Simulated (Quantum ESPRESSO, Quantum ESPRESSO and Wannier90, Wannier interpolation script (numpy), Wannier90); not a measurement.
**Tl: Hall response at cheaper and tighter settings**

Aim: repeat the whole chain for Tl with tighter settings, and see what each step buys.

Main program and level: Quantum ESPRESSO and Wannier90; PBE, plane waves, spinors with spin–orbit coupling; Wannier interpolation.

Most raw output is cut from this account.

### Step 1. Starting point

Symmetry: Im-3m, No. 229, cubic system. The conventional cell has a = 3.912 Å, b = 3.912 Å, c = 3.912 Å, α = 90.00°, β = 90.00°, γ = 90.00°. Tl has 8 Tl at 3.39 Å nearest.

The cell is taken from the Materials Project. This is not the structure that the element takes at ambient conditions.

### Step 2. The state with spin–orbit coupling, Quantum ESPRESSO

A spin Hall current needs spin–orbit coupling here, so the states are spinors from the start. The run fixes the density and the energy scale for the windows of the Wannier step.

Contents of scf.in:

```
&control
  calculation = 'scf', prefix = 'w', outdir = './tmp', pseudo_dir = './pseudo'
/
&system
  ibrav = 0, nat = 1, ntyp = 1
  ecutwfc = 47
  occupations = 'smearing', smearing = 'fd', degauss = 0.003675
  nbnd = 21
  noncolin = .true., lspinorb = .true.
/
&electrons
  conv_thr = 1e-09, mixing_beta = 0.4, mixing_mode = 'plain', electron_maxstep = 100
/
CELL_PARAMETERS angstrom
 -1.95599517 1.95599517 1.95599517
 1.95599517 -1.95599517 1.95599517
 1.95599517 1.95599517 -1.95599517
ATOMIC_SPECIES
 Tl 1.0 Tl.upf
ATOMIC_POSITIONS crystal
 Tl 0.00000000 0.00000000 0.00000000
K_POINTS automatic
 6 6 6 0 0 0
```

Run with:

```console
$ OMP_NUM_THREADS=1 mpirun -n 4 pw.x -nk 4 -in scf.in > scf.out
```

The job ended after 5.8 s (4 MPI ranks of Intel Xeon at 2.70GHz, shared host; 22 s of CPU time).

This step gave:

```yaml
fermi_energy: 9.844 eV
```

The run, held to time reversal, converged; its Fermi energy lies at 9.84 eV on this program's zero.

### Step 3. Non-self-consistent run

This interface needs every point of a uniform mesh, without symmetry, and many empty states for the outer window.

Contents of nscf.in:

```
&control
  calculation = 'nscf', prefix = 'w', outdir = './tmp', pseudo_dir = './pseudo', verbosity = 'low'
/
&system
  ibrav = 0, nat = 1, ntyp = 1
  ecutwfc = 47
  occupations = 'smearing', smearing = 'fd', degauss = 0.003675
  nbnd = 24
  noncolin = .true., lspinorb = .true.
  nosym = .true., noinv = .true.
/
&electrons
  conv_thr = 1e-09, mixing_beta = 0.4, mixing_mode = 'plain', electron_maxstep = 100, diago_full_acc = .true.
/
CELL_PARAMETERS angstrom
 -1.95599517 1.95599517 1.95599517
 1.95599517 -1.95599517 1.95599517
 1.95599517 1.95599517 -1.95599517
ATOMIC_SPECIES
 Tl 1.0 Tl.upf
ATOMIC_POSITIONS crystal
 Tl 0.00000000 0.00000000 0.00000000
K_POINTS crystal
64
 0.0000000000 0.0000000000 0.0000000000 0.01562500
 0.0000000000 0.0000000000 0.2500000000 0.01562500
 0.0000000000 0.0000000000 0.5000000000 0.01562500
 ... (the rest of the uniform mesh)
```

Run with:

```console
$ OMP_NUM_THREADS=1 mpirun -n 4 pw.x -nk 4 -in nscf.in > nscf.out
```

Elapsed: 15 s, on 4 MPI ranks.

### Step 4. Overlaps, projections and spin matrices

Overlaps between neighbouring points give spreads and the position operator; the spin matrices serve the spin current.

Contents of pw2wan.in:

```
&inputpp
  outdir = './tmp', prefix = 'w', seedname = 'w'
  write_mmn = .true., write_amn = .true., write_spn = .true., spn_formatted = .true.
/
```

Run with:

```console
$ OMP_NUM_THREADS=1 mpirun -n 4 pw2wannier90.x -in pw2wan.in > pw2wannier90.out
```

The job ended after 6.4 s (4 MPI ranks; 24 s of CPU time).

### Step 5. Wannier90

The subspace is chosen for smoothness across the zone with the frozen states kept; with no localisation steps the functions are the projections of the trial orbitals on that subspace.

Contents of w.win:

```
num_wann = 8
num_bands = 14
exclude_bands = 1-10
dis_win_max = 22.59
dis_froz_max = 11.15
dis_num_iter = 100
dis_conv_tol = 1e-7
dis_mix_ratio = 0.8
num_iter = 0
conv_tol = 1e-6
conv_window = 4
num_print_cycles = 50
guiding_centres = true
spinors = true
spn_formatted = true
write_u_matrices = true
begin projections
f=0.000000,0.000000,0.000000:s;p
end projections
begin unit_cell_cart
ang
 -1.95599517 1.95599517 1.95599517
 1.95599517 -1.95599517 1.95599517
 1.95599517 1.95599517 -1.95599517
end unit_cell_cart
begin atoms_frac
Tl 0.00000000 0.00000000 0.00000000
end atoms_frac
mp_grid = 4 4 4
begin kpoints
 0.0000000000 0.0000000000 0.0000000000
 0.0000000000 0.0000000000 0.2500000000
 0.0000000000 0.0000000000 0.5000000000
 ... (the rest of the uniform mesh)
end kpoints
```

Run with:

```console
$ OMP_NUM_THREADS=1 mpirun -n 4 wannier90.x w > wannier90.out
```

Read from the output:

```
gauge-invariant spread : 13.60 Å²
diagonal spread        : 0.006397 Å²
off-diagonal spread    : 6.423 Å²
total spread           : 20.03 Å²
```

Interpolated by postw90 (geninterp) along a path through the zone, the model misses the run's bands near the Fermi energy by 128 meV r.m.s. (327 meV at most).

### Step 6. Interpolation on dense meshes

The spin Berry curvature peaks sharply where spin–orbit coupling splits states near the Fermi energy, so the sum is repeated on finer meshes, and a temperature smooths the occupation step.

A script takes Wannier90's subspace and gauge as they are, with no iterations of its own, and reads the exact spin matrices. Pairs of states closer than 0.02 eV are damped in the spin and orbital sums (the key broadening serves the optics alone). Meshes are rounded to multiples of the Wannier mesh, and the results are averaged over the point group, which imposes its zeros and equalities. 

Contents of berry.in:

```
seed = w
model = wannier90
reduce_mesh = true
fermi_energy = 9.84392
temperature = 300
threads = 4
electrons = 3
meshes = 36 36 36  76 76 76  112 112 112
outer_window = 0.25 22.59
frozen_window = 0.25 11.15
broadening = 0.2
```

Run with:

```console
$ python berry.py berry.in
```

Run time: 10 s. Hardware: 4 threads; peak memory 0.09 GiB; 31 s of CPU time.

The model misses the run's bands near the Fermi energy by more than 50 meV r.m.s. or 400 meV, so its sums are not taken as properties.

Read from the output:

```
least singular value of the projections            : 0.5303
miss along the path near the Fermi energy, r.m.s.  : 0.1283 eV
miss along the path near the Fermi energy, largest : 0.3273 eV
```

### Step 7. The state with spin–orbit coupling, Quantum ESPRESSO

The chain is run anew with the cutoff, the self-consistent mesh, the Wannier mesh and the top of the frozen window raised together, so their effects aren't told apart.

scf.in, as its differences from that of step 2:

```diff
@@ -5,3 +5,3 @@
   ibrav = 0, nat = 1, ntyp = 1
-  ecutwfc = 47
+  ecutwfc = 53
   occupations = 'smearing', smearing = 'fd', degauss = 0.003675
@@ -22,2 +22,2 @@
 K_POINTS automatic
- 6 6 6 0 0 0
+ 8 8 8 0 0 0
```

Run with:

```console
$ OMP_NUM_THREADS=1 mpirun -n 4 pw.x -nk 4 -in scf.in > scf.out
```

Elapsed: 10 s, on 4 MPI ranks.

Numbers from this step:

```yaml
fermi_energy: 10.00 eV
```

The run, held to time reversal, converged; its Fermi energy lies at 10.00 eV on this program's zero.

Against the run before, the free energy moves by -18 meV an atom.

### Step 8. Wannier90

Wannier90 is run for this member, with no localisation steps.

w.win, as its differences from that of step 5:

```diff
@@ -4,3 +4,3 @@
 dis_win_max = 22.59
-dis_froz_max = 11.15
+dis_froz_max = 12.59
 dis_num_iter = 100
@@ -28,7 +28,7 @@
 end atoms_frac
-mp_grid = 4 4 4
+mp_grid = 5 5 5
 begin kpoints
  0.0000000000 0.0000000000 0.0000000000
- 0.0000000000 0.0000000000 0.2500000000
- 0.0000000000 0.0000000000 0.5000000000
+ 0.0000000000 0.0000000000 0.2000000000
+ 0.0000000000 0.0000000000 0.4000000000
  ... (the rest of the uniform mesh)
```

Run with:

```console
$ OMP_NUM_THREADS=1 mpirun -n 4 wannier90.x w > wannier90.out
```

This step gave:

| Quantity | Value |
| --- | --- |
| gauge-invariant spread | 15.30 Å² |
| diagonal spread | 0.004905 Å² |
| off-diagonal spread | 6.934 Å² |
| total spread | 22.24 Å² |

Interpolated by postw90 (geninterp) along a path through the zone, the model misses the run's bands near the Fermi energy by 215 meV r.m.s. (447 meV at most).

### Step 9. Sums over the zone

The same sums are made on Wannier90's model.

Contents of berry.in:

```
seed = w
model = wannier90
reduce_mesh = true
fermi_energy = 10.00086
temperature = 300
threads = 4
electrons = 3
meshes = 35 35 35  75 75 75  115 115 115
outer_window = 0.25 22.59
frozen_window = 0.25 12.59
broadening = 0.2
```

Run with:

```console
$ python berry.py berry.in
```

Wall time 10 s (4 threads); peak memory 0.09 GiB.

The model misses the run's bands near the Fermi energy by more than 50 meV r.m.s. or 400 meV, so its sums are not taken as properties.

This step gave:

| Item | Value |
| --- | --- |
| least singular value of the projections | 0.5312 |
| miss along the path near the Fermi energy, r.m.s. | 0.2147 eV |
| miss along the path near the Fermi energy, largest | 0.4466 eV |

### Step 10. Self-consistent run, Quantum ESPRESSO

scf.in, as its differences from that of step 7:

```diff
@@ -5,3 +5,3 @@
   ibrav = 0, nat = 1, ntyp = 1
-  ecutwfc = 53
+  ecutwfc = 62
   occupations = 'smearing', smearing = 'fd', degauss = 0.003675
@@ -22,2 +22,2 @@
 K_POINTS automatic
- 8 8 8 0 0 0
+ 10 10 10 0 0 0
```

Run with:

```console
$ OMP_NUM_THREADS=1 mpirun -n 4 pw.x -nk 4 -in scf.in > scf.out
```

Run time: 24 s. Hardware: 4 MPI ranks; 94 s of CPU time.

This step gave:

* Fermi energy: 9.927 eV

The run, held to time reversal, converged; its Fermi energy lies at 9.93 eV on this program's zero.

Against the run before, the free energy moves by -31 meV an atom.

### Step 11. Wannier90

w.win, as its differences from that of step 8:

```diff
@@ -3,4 +3,4 @@
 exclude_bands = 1-10
-dis_win_max = 22.59
-dis_froz_max = 12.59
+dis_win_max = 22.58
+dis_froz_max = 12.0
 dis_num_iter = 100
@@ -28,7 +28,7 @@
 end atoms_frac
-mp_grid = 5 5 5
+mp_grid = 6 6 6
 begin kpoints
  0.0000000000 0.0000000000 0.0000000000
- 0.0000000000 0.0000000000 0.2000000000
- 0.0000000000 0.0000000000 0.4000000000
+ 0.0000000000 0.0000000000 0.1666666667
+ 0.0000000000 0.0000000000 0.3333333333
  ... (the rest of the uniform mesh)
```

Run with:

```console
$ OMP_NUM_THREADS=1 mpirun -n 4 wannier90.x w > wannier90.out
```

Read from the output:

```yaml
gauge_invariant_spread: 16.46 Å²
diagonal_spread: 0.003809 Å²
off_diagonal_spread: 7.259 Å²
total_spread: 23.72 Å²
```

Interpolated by postw90 (geninterp) along a path through the zone, the model misses the run's bands near the Fermi energy by 42 meV r.m.s. (111 meV at most).

### Step 12. Sums over the zone

Contents of berry.in:

```
seed = w
model = wannier90
reduce_mesh = true
fermi_energy = 9.92678
temperature = 300
threads = 4
electrons = 3
meshes = 36 36 36  78 78 78  114 114 114
outer_window = 0.24 22.58
frozen_window = 0.24 12.0
broadening = 0.2
```

Run with:

```console
$ python berry.py berry.in
```

The job ended after 9.6 s (4 threads; peak memory 0.1 GiB; 28 s of CPU time).

Counting electrons on the dense mesh moves the Fermi energy by +50 meV from the typed one; the mesh and smearing of the self-consistent run and the miss of the model all enter. All sums of the script use the moved value.

The model follows the run's bands within 1.5 eV of the Fermi energy to 42 meV r.m.s. and 111 meV at worst, inside the 50 and 400 meV that were set as limits.

On the meshes from coarse to fine the spin Hall component z:xy at 300 K reads -454, -454 and -454 (hbar/e) S/cm. The last step changes it by under 1 %, so at the Fermi energy the sum has settled for this model.

### Step 13. Results

```yaml
comparison: none obtained
```

**Reading.** Fewer than two runs gave values that stand (639.5 eV, SCF 6×6×6, Wannier 4×4×4: the model missed its limits and 721.1 eV, SCF 8×8×8, Wannier 5×5×5: the model missed its limits), so the series gives no comparison.

[Logs and program files are shortened in this print: banners, set-up blocks, solver, clock and traceback lines can be left out without a mark of their own.]

[Logs are printed without paths, hosts, clocks, repeated set-up lines and the standing remarks that a program may print on its own settings, such as how far it seeks lower states.]

[Hosts, paths, dates, database ids (printed as entryN), source tags and the programs' standing remarks are cut or masked in the printed files.]

[Where a cell is said to come from a database of computed structures, the database is the Materials Project.]

[Lattice constants of own cells that a recipe calls measured were typed without a cited source.]

[This study's Quantum ESPRESSO runs used version 7.5.]
